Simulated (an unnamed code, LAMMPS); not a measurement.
**Aqueous Ca2+ and TFSI-, 2.5 mol of salt per kg of water at 280 K (97 atoms): cost and accuracy of settings**

Aim: see how far forces, energy, pressure and gap of aqueous Ca2+ and TFSI-, 2.5 mol of salt per kg of water at 280 K (97 atoms) move when the settings change, and what each change costs. A setting counts as converged where the r.m.s. difference of forces stays under 1 % of the r.m.s. force.

Program: the unnamed code. Level of theory: Kohn-Sham DFT, PBE+D3(BJ), PAW (set soft_2), plane waves. Results are calculated unless marked as measured.

### 1. Starting point

The cell holds 97 atoms: 2 N, 4 S, 30 O, 4 C, 12 F, 44 H and 1 Ca. Its edges and angles: a = 10.338 Å, b = 10.338 Å, c = 10.338 Å, α = 90.0°, β = 90.0°, γ = 90.0°. 22 H2O, 1 Ca2+, 2 TFSI- placed at random, at 1.5 g/cm³; overlaps pushed apart, then 10 ps at 420 K with divalent ions of Li, Roberts, Chakravorty and Merz (J. Chem. Theory Comput. 9, 2733 (2013)); MMFF94 bonds, angles, torsions, charges and radii (Halgren, J. Comput. Chem. 17, 490 (1996)) in harmonic and 12-6 forms; SPC/E water (Berendsen, Grigera and Straatsma, J. Phys. Chem. 91, 6269 (1987)). Snapshot after 20 ps at 280 K and fixed volume.

What the set-up can't give: The network of contacts between molecules at the start is that of the classical potential that made the cell, and needn't be the one that DFT or experiment would give. The density was typed from a rule of thumb and may lie off the real one at this temperature. Only the Γ point is sampled, in a cell whose shortest periodic width is 10 Å.

### 2. The classical run that made the cell

A classical potential supplies the starting structure, since it reaches far longer times than DFT.

This step: classical MD, divalent ions of Li, Roberts, Chakravorty and Merz (J. Chem. Theory Comput. 9, 2733 (2013)); MMFF94 bonds, angles, torsions, charges and radii (Halgren, J. Comput. Chem. 17, 490 (1996)) in harmonic and 12-6 forms; SPC/E water (Berendsen, Grigera and Straatsma, J. Phys. Chem. 91, 6269 (1987)) (LAMMPS 22 Jul 2025 - Update 4).

in.lmp reads:

```
# aqueous Ca2+ and TFSI-, 2.5 mol of salt per kg of water
units real
atom_style full
boundary p p p
bond_style harmonic
angle_style harmonic
dihedral_style opls
improper_style harmonic
special_bonds lj 0 0 0.5 coul 0 0 0.75
read_data data.lmp
neigh_modify delay 0 every 1 check yes one 4000
comm_modify cutoff 12.0
timestep 0.5
thermo_style custom step time temp pe press density
thermo_modify norm yes
# push overlapping molecules apart
pair_style soft 2.6
pair_coeff * * 0.0
variable a equal ramp(1,60)
fix ad all adapt 1 pair soft a * * v_a
velocity all create 420 332083 mom yes dist gaussian
fix lim all nve/limit 0.03
fix lan all langevin 420 420 50 332084 zero yes
thermo 1000
run 3000 post no
unfix ad
pair_style lj/cut/coul/long 9.0
pair_modify mix arithmetic tail yes
pair_coeff 1 1 0.0721 3.5530   # N
pair_coeff 2 2 0.2681 3.4180   # S
pair_coeff 3 3 0.0763 3.0960   # O
pair_coeff 4 4 0.0678 3.3680   # C
pair_coeff 5 5 0.0801 2.5590   # F
pair_coeff 6 6 0.1553 3.1660   # O
# [... 21 lines left out ...]
compute msd all msd com yes
thermo 5000
fix md all nvt temp 280 280 100
run 20000 post no
print "== T280: mean square displacement over the hold $(c_msd[4]:%.2f) A^2"
unfix md
uncompute msd
write_dump all custom T280.dump id type xs ys zs modify sort id
```

Command:

```bash
lmp -in in.lmp -log none -nocite
```

Numbers of over 12 decimals in the logs are rounded to 6 here.

What it wrote:

```text
LAMMPS (22 Jul 2025 - Update 4)
Reading data file ...
  orthogonal box = (0 0 0) to (10.33786 10.33786 10.33786)
  97 atoms
  orthogonal box = (0 0 0) to (10.33786 10.33786 10.33786)
  72 bonds
  72 angles
  48 dihedrals
WARNING: Bond/angle/dihedral extent > half of periodic box length
   Step          Time           Temp          PotEng         Press         Density
         0   0              420            0.62606843    -7247.9143      1.4980018
      1000   500            397.82469      1.1598706      26397.772      1.4980018
      2000   1000           407.19344      1.0490933      9974.4702      1.4980018
      3000   1500           383.15234      1.1090556      12144.003      1.4980018
WARNING: Bond/angle/dihedral extent > half of periodic box length
PPPM initialization ...
  G vector (1/distance) = 0.3201682
  grid = 8 8 8
[... 31 lines left out ...]
WARNING: Bond/angle/dihedral extent > half of periodic box length
   Step          Time           Temp          PotEng         Press         Density
[... 4 lines left out ...]
WARNING: Bond/angle/dihedral extent > half of periodic box length
WARNING: Bond/angle/dihedral extent > half of periodic box length
   Step          Time           Temp          PotEng         Press         Density
[... 2 lines left out ...]
     25000   24000          251.78932     -3.8878974     -4670.2658      1.4980018
     30000   29000          275.2307      -3.9360391     -3170.7987      1.4980018
     35000   34000          325.46684     -3.8672011     -8928.1085      1.4980018
     37000   36000          313.45985     -3.9566759     -10918.458      1.4980018
WARNING: Bond/angle/dihedral extent > half of periodic box length
== T280: mean square displacement over the hold 7.74 A^2
```

The input also reads data.lmp (atoms, bonds and types; not printed here).

### 3. Plane-wave single point

The first run fixes the reference, at a cutoff of 420 eV.

input.yaml reads:

```yaml
crystal:
  lattice:
    - [10.33786, 0.0, 0.0]
    - [0.0, 10.33786, 0.0]
    - [0.0, 0.0, 10.33786]
  atoms:
    - { symbol: "N", position: [0.63511, 0.12514, 0.20187] }
    - { symbol: S, position: [0.68505, 0.1598, 0.34029] }
    - { symbol: O, position: [0.60344, 0.10533, 0.44232] }
    - { symbol: O, position: [0.70436, 0.30013, 0.36962] }
    - { symbol: C, position: [0.84028, 0.07257, 0.34585] }
    - { symbol: F, position: [0.8582, 0.99566, 0.24542] }
    - { symbol: F, position: [0.85958, 0.9965, 0.45967] }
    - { symbol: F, position: [0.94534, 0.15388, 0.34497] }
    - { symbol: S, position: [0.71514, 0.20343, 0.09386] }
    - { symbol: O, position: [0.67417, 0.17197, 0.95706] }
    - { symbol: O, position: [0.85676, 0.20831, 0.12175] }
    - { symbol: C, position: [0.64692, 0.3678, 0.12479] }
    - { symbol: F, position: [0.53477, 0.37342, 0.19507] }
    - { symbol: F, position: [0.62155, 0.43367, 0.00824] }
    - { symbol: F, position: [0.73353, 0.44567, 0.18619] }
    - { symbol: "N", position: [0.96096, 0.61718, 0.69671] }
    - { symbol: S, position: [0.9767, 0.53991, 0.82924] }
    - { symbol: O, position: [0.88912, 0.58396, 0.93063] }
    - { symbol: O, position: [0.10753, 0.51894, 0.87753] }
    - { symbol: C, position: [0.91632, 0.37927, 0.77218] }
    - { symbol: F, position: [0.01325, 0.29083, 0.77163] }
    - { symbol: F, position: [0.86974, 0.38722, 0.65118] }
    - { symbol: F, position: [0.82378, 0.33125, 0.84801] }
    - { symbol: S, position: [0.07315, 0.58104, 0.60065] }
    - { symbol: O, position: [0.03768, 0.60011, 0.46612] }
    - { symbol: O, position: [0.13937, 0.45609, 0.61804] }
    - { symbol: C, position: [0.19571, 0.70694, 0.65124] }
    - { symbol: F, position: [0.23578, 0.69776, 0.77585] }
    - { symbol: F, position: [0.16126, 0.83301, 0.62996] }
    - { symbol: F, position: [0.30642, 0.69232, 0.5794] }
    - { symbol: O, position: [0.49443, 0.85284, 0.58629] }
    - { symbol: H, position: [0.55557, 0.78886, 0.62535] }
    - { symbol: H, position: [0.42435, 0.80577, 0.53906] }
    - { symbol: O, position: [0.09209, 0.34516, 0.12697] }
    - { symbol: H, position: [0.07582, 0.41475, 0.06178] }
    - { symbol: H, position: [0.01306, 0.29008, 0.13574] }
    - { symbol: O, position: [0.6816, 0.01926, 0.7097] }
    - { symbol: H, position: [0.69927, 0.05016, 0.79964] }
    - { symbol: H, position: [0.72768, 0.93554, 0.69473] }
    - { symbol: O, position: [0.26224, 0.23535, 0.68894] }
    - { symbol: H, position: [0.30704, 0.28026, 0.76197] }
    - { symbol: H, position: [0.21073, 0.29968, 0.63828] }
    - { symbol: O, position: [0.24372, 0.09418, 0.21181] }
    - { symbol: H, position: [0.25369, 0.03293, 0.13761] }
    - { symbol: H, position: [0.23336, 0.18425, 0.1781] }
    - { symbol: O, position: [0.24135, 0.4286, 0.34795] }
    - { symbol: H, position: [0.19763, 0.40415, 0.2652] }
    - { symbol: H, position: [0.18092, 0.48141, 0.40196] }
    - { symbol: O, position: [0.86827, 0.98855, 0.90128] }
    - { symbol: H, position: [0.84938, 0.90968, 0.954] }
    - { symbol: H, position: [0.84374, 0.06752, 0.95147] }
    - { symbol: O, position: [0.66184, 0.69539, 0.25937] }
    - { symbol: H, position: [0.56545, 0.68973, 0.26518] }
    - { symbol: H, position: [0.70147, 0.64794, 0.33376] }
    - { symbol: O, position: [0.758, 0.78485, 0.0327] }
    - { symbol: H, position: [0.73359, 0.76035, 0.12304] }
    - { symbol: H, position: [0.81306, 0.71527, 0.99418] }
    - { symbol: O, position: [0.12959, 0.06128, 0.86076] }
    - { symbol: H, position: [0.03674, 0.03626, 0.87121] }
    - { symbol: H, position: [0.13729, 0.12846, 0.79159] }
    - { symbol: O, position: [0.52454, 0.84363, 0.94277] }
    - { symbol: H, position: [0.61956, 0.83573, 0.95907] }
    - { symbol: H, position: [0.47895, 0.76685, 0.97997] }
    - { symbol: O, position: [0.18697, 0.79275, 0.32272] }
    - { symbol: H, position: [0.11968, 0.72673, 0.34444] }
    - { symbol: H, position: [0.15196, 0.85387, 0.25643] }
    - { symbol: O, position: [0.29169, 0.05073, 0.472] }
    - { symbol: H, position: [0.2822, 0.07495, 0.37883] }
    - { symbol: H, position: [0.2093, 0.01107, 0.50356] }
    - { symbol: O, position: [0.45315, 0.3047, 0.49676] }
    - { symbol: H, position: [0.37611, 0.32482, 0.44184] }
    - { symbol: H, position: [0.533, 0.3386, 0.45395] }
    - { symbol: O, position: [0.35788, 0.65569, 0.02883] }
    - { symbol: H, position: [0.38382, 0.66626, 0.12142] }
    - { symbol: H, position: [0.26408, 0.63254, 0.02407] }
    - { symbol: O, position: [0.40029, 0.6542, 0.28217] }
    - { symbol: H, position: [0.32932, 0.71245, 0.31261] }
    - { symbol: H, position: [0.37587, 0.56212, 0.29899] }
    [... 13 atom lines left out ...]
    - { symbol: H, position: [0.63297, 0.58712, 0.71525] }
    - { symbol: H, position: [0.71243, 0.60545, 0.57997] }
    - { symbol: O, position: [0.7833, 0.53614, 0.44369] }
    - { symbol: H, position: [0.75989, 0.44877, 0.40939] }
    - { symbol: H, position: [0.8788, 0.54045, 0.45846] }
    - { symbol: Ca, position: [0.47376, 0.10997, 0.62297] }
kpoints:
  mp_grid: { grid: [1, 1, 1] }
hamiltonian:
  xc: pbe
  dispersion: d3bj
scf:
  occupations: { method: fixed }
output:
  forces: true
  stress: true
  populations: true
  dos:
    method: { smearing: { sigma: 0.1 } }
    de: 0.1
    projected: { site_lists: { C: [C], Ca: [Ca], F: [F], H: [H], "N": ["N"] } }
  eigenvalues: true
  write_density: true
  write_potential: true
  volumetric_format: npy
  elf: true
```

Command:

```bash
dft run input.yaml --threads 4 --pin off --max-ram 15872MiB --backend cpu --events-out ev --progress --plain --runs-dir out
```

What it wrote:

```text
Engine: dft, aarch64-unknown-linux-gnu
Pseudopotentials: kind: paw
Pseudopotential: N, paw, valence charge 5, recommended cutoff 420 eV (normal), N.paw
Pseudopotential: S, paw, valence charge 6, recommended cutoff 420 eV (normal), S.paw
Pseudopotential: O, paw, valence charge 6, recommended cutoff 420 eV (normal), O.paw
Pseudopotential: C, paw, valence charge 4, recommended cutoff 420 eV (normal), C.paw
Pseudopotential: F, paw, valence charge 7, recommended cutoff 420 eV (normal), F.paw
Pseudopotential: H, paw, valence charge 1, recommended cutoff 420 eV (normal), H.paw
Pseudopotential: Ca, paw, valence charge 10, recommended cutoff 420 eV (normal), Ca.paw
[... 5 lines on functional and potentials left out ...]
Crystal: 97 atoms, lattice volume = 1104.821 Å³
Basis set: ecut = 420 eV, 21631 PW (Γ), exchange–correlation on 144×144×144 points (8 copies of the dense FFT grid, shifted against one another)
Bands: 281, of which v1, the nominal top of the filled ones, is band 184 counted from 1 (183 counted from 0)
Symmetry: 1 space group operations
Space group: P1 (ITA 1), of the structure as read, at distance tolerance 1.0e-4 Å
k-points: 1
[... 15 lines on functional and potentials left out ...]
Initial density: superposition of atomic densities (neutral atoms: chi_scale 0, normalization atom), corrected by the library's trained network
Initial wavefunctions: pseudopotential atomic-orbital guess
Functional: x = pbe(κ = 0.804, μ = 0.219515), c = pbe(β = 0.066725)
SCF iter   1: F=—  HF=-34617.448181 eV  |F-HF|=—  |Δ(HF+E_count)|=         —  Δρ=5.37e-3  dr2=4.65e-1  ethr=1.77e-3  ⟨swp⟩=5.0  Hψ=1146  notcnv=0  defer=95
preconditioner: auto → Resta (q_TF=auto, 2.272 Å⁻¹)  ε∞=2.5  [insulator: Δε(μ)=4.481 eV  Ē_g=17.512 eV  n_scr=202 (ndim 8)  ℏωp=21.1 eV  f_vac=0.294  ε∞_Penn≈2.5]
SCF iter   2: F=—  HF=-34617.299181 eV  |F-HF|=—  |Δ(HF+E_count)|=   1.49e-1  Δρ=2.82e-3  dr2=1.04e-1  ethr=1.26e-4  ⟨swp⟩=2.0  Hψ=412  notcnv=0  defer=95
SCF iter   3: F=—  HF=-34617.272697 eV  |F-HF|=—  |Δ(HF+E_count)|=   2.65e-2  Δρ=1.29e-3  dr2=3.42e-2  ethr=2.83e-5  ⟨swp⟩=2.0  Hψ=343  notcnv=0  defer=95
SCF iter   4: F=—  HF=-34617.260866 eV  |F-HF|=—  |Δ(HF+E_count)|=   1.18e-2  Δρ=5.72e-4  dr2=4.25e-3  ethr=9.29e-6  ⟨swp⟩=3.0  Hψ=329  notcnv=0  defer=95
SCF iter   5: F=—  HF=-34617.260106 eV  |F-HF|=—  |Δ(HF+E_count)|=   7.60e-4  Δρ=3.22e-4  dr2=1.13e-3  ethr=1.16e-6  ⟨swp⟩=2.0  Hψ=494  notcnv=0  defer=95
SCF iter   6: F=—  HF=-34617.259928 eV  |F-HF|=—  |Δ(HF+E_count)|=   1.78e-4  Δρ=1.06e-4  dr2=1.19e-4  ethr=3.08e-7  ⟨swp⟩=2.0  Hψ=364  notcnv=0  defer=93
SCF iter   7: F=—  HF=-34617.259914 eV  |F-HF|=—  |Δ(HF+E_count)|=   1.45e-5  Δρ=4.86e-5  dr2=2.30e-5  ethr=3.24e-8  ⟨swp⟩=2.0  Hψ=362  notcnv=0  defer=88
SCF iter   8: F=—  HF=-34617.261024 eV  |F-HF|=—  |Δ(HF+E_count)|=   1.11e-3  Δρ=1.53e-5  dr2=2.41e-6  ethr=6.25e-9  ⟨swp⟩=2.0  Hψ=363  notcnv=0  defer=88
SCF iter   9: F=—  HF=-34617.261025 eV  |F-HF|=—  |Δ(HF+E_count)|=   1.12e-6  Δρ=8.64e-6  dr2=8.04e-7  ethr=6.54e-10  ⟨swp⟩=2.0  Hψ=362  notcnv=0  defer=88
SCF iter  10: F=-34617.261025 eV  HF=-34617.261025 eV  |F-HF|=1.28e-8  |Δ(HF+E_count)|=   1.29e-8  Δρ=2.19e-6  dr2=5.69e-8  ethr=2.72e-11  ⟨swp⟩=24.0  Hψ=2890  notcnv=0
SCF 1 converged in 10 iterations: F = -34617.261025 eV  dr2 = 5.69e-8
  greatest PAW one-centre occupation: 0.995 electrons in one spin orbital (limit 2), on the Ca atom at site 96 (counted from 0), in its partial waves of l = 0
WARN: The input density's exchange-correlation potential varies sharply where the density is thin. Do not read a vacuum level from v_tot or v_xc, or from such a field of the output density. On a cell that repeats whose density bears no net charge and no dipole along the vacuum's axis use v_es (v_loc + v_h of the components); [...]
SCF converged after 10 iterations
Free energy (F): -34617.261025 eV
Harris-Foulkes:  -34617.261025 eV  (|F-HF|=1.28e-8)
Internal energy: -34617.261025 eV  (E = F + TS)
E sigma→0 (E₀):  -34617.261025 eV
Fermi energy:    -0.436327 eV
--- Per-component energies (eV) ---
  E_band       = -3562.200947
  E_kinetic    = 9673.928737
  E_local      = -35378.452316  (includes V_loc(G=0)·N_el)
  E_nonlocal   = 2759.270474
  E_hartree    = 13436.240779
  E_xc         = -4373.682657
  E_vxc        = -5433.877177  (∫ρ·V_xc dr)
  E_paw        = -11093.367436  (= ΣΔE_a)
  E_vpaw       = -2055.604843  (= ΣTr[D̂ρ^β])
  E_aug_tail   = 0.047961  (compensation charges beyond the density's cutoff)
  E_ewald      = -9636.424918
  E_disp       = -4.821648  (pairwise vdW)
  E_smearing   = -0.000000  (= −TS)
  E_closure    = 0.000000  (closes the sum)
  Σ components = -34617.261025   (vs F -34617.261025, Δ=0.00e0)
--- Forces (eV/Å), atoms counted from 1 ---
  atom   1  N     -0.09371118    -0.18852182    -1.27052757
  atom   2  S     -1.58182502     1.45535799     3.49273625
  atom   3  O      1.05927055    -0.91272433    -1.74396079
  atom   4  O      0.60642450    -2.03643095    -0.53139972
  atom   5  C      3.81872746    -1.17951107     1.81397354
  atom   6  F     -0.66390109    -0.75320367     0.05865768
  atom   7  F     -1.03303233     1.22176786    -1.62231302
  atom   8  F     -0.88127921     0.11510610     0.57126589
  atom   9  S      0.23192386    -0.25990991    -1.63533554
  atom  10  O      0.71033044    -0.01078332     3.51894169
  atom  11  O     -2.12912522     0.30536248    -1.13716131
  atom  12  C     -0.53220733     4.07980995    -0.46161489
  atom  13  F      0.77483839    -0.64153152    -0.98255778
  atom  14  F      0.17020608    -1.31861471     1.08417929
[...]
atom  96  H     -1.15609036    -0.14573778    -0.58797846
  atom  97  Ca    -0.55820576    -0.81122038     0.57025993
  max |Σ_I F_I| component: 5.77e-5 eV/Å
--- Stress (GPa, compression-positive) ---
       -1.504718       0.034766      -0.584320
        0.034765      -1.537581      -0.613733
       -0.584320      -0.613733      -1.516995
  P = ⅓ Tr σ = -1.5198 GPa (-15.198 kbar)
--- Band table (eV) ---
  k-point 0: bands = ["-38.1736", "-28.4703", "-28.0404", "-27.8072", [... 265 levels ...], "10.9036", "10.9728", "11.0127", "11.0951", "11.1273", "11.2432", "11.3369", "11.3498", "11.3861", "11.4513", "11.4923", "11.5086"]
--- Löwdin populations: 97 sites ---
  site symbol       q [e]
     0      N      5.8008
     1      S      3.8360
     2      O      6.7331
[...]
96     Ca      8.2694
  spilling = 0.013154 (of n_electrons = 368.000000)
```

The job ended after 15 s (4 threads of Arm Neoverse V1, shared host; peak memory 1.3 GiB; 54 s of CPU time).

In the SCF lines HF is the Harris–Foulkes energy and dr2 the Hartree energy of the density residual, in eV; the loop may stop once dr2 is under the threshold and the program's other checks hold. Hψ counts applications of the Hamiltonian.

The program notes that the exchange-correlation potential is rough where the density is thin.

Numbers from this run:

```
free energy                                      : -34617.2610 eV
free energy per atom                             : -356.8790 eV/atom
SCF cycles                                       : 10
pressure                                         : -1.52 GPa
r.m.s. force component                           : 0.8419 eV/Å
longest force                                    : 4.389 eV/Å
Fermi energy                                     : -0.4363 eV
gap (highest filled to lowest empty level) : 4.007 eV
spilling of the projection                       : 0.01315
```

The r.m.s. force component of 0.84 eV/Å and the pressure of -1.5 GPa set the scale for the differences below.

(Part 1 of 3 ends here.)

[Logs are printed without paths, hosts, clocks, repeated set-up lines and the standing remarks that a program may print on its own settings, such as how far it seeks lower states.]

[Hosts, paths, dates, database ids (printed as entryN), source tags and the programs' standing remarks are cut or masked in the printed files.]

[The MMFF94 radii named for the starting cell were scaled by 0.96; in molecules described by MMFF94, hydrogen bound to N, O or S took a small fixed 12-6 site in their place.]
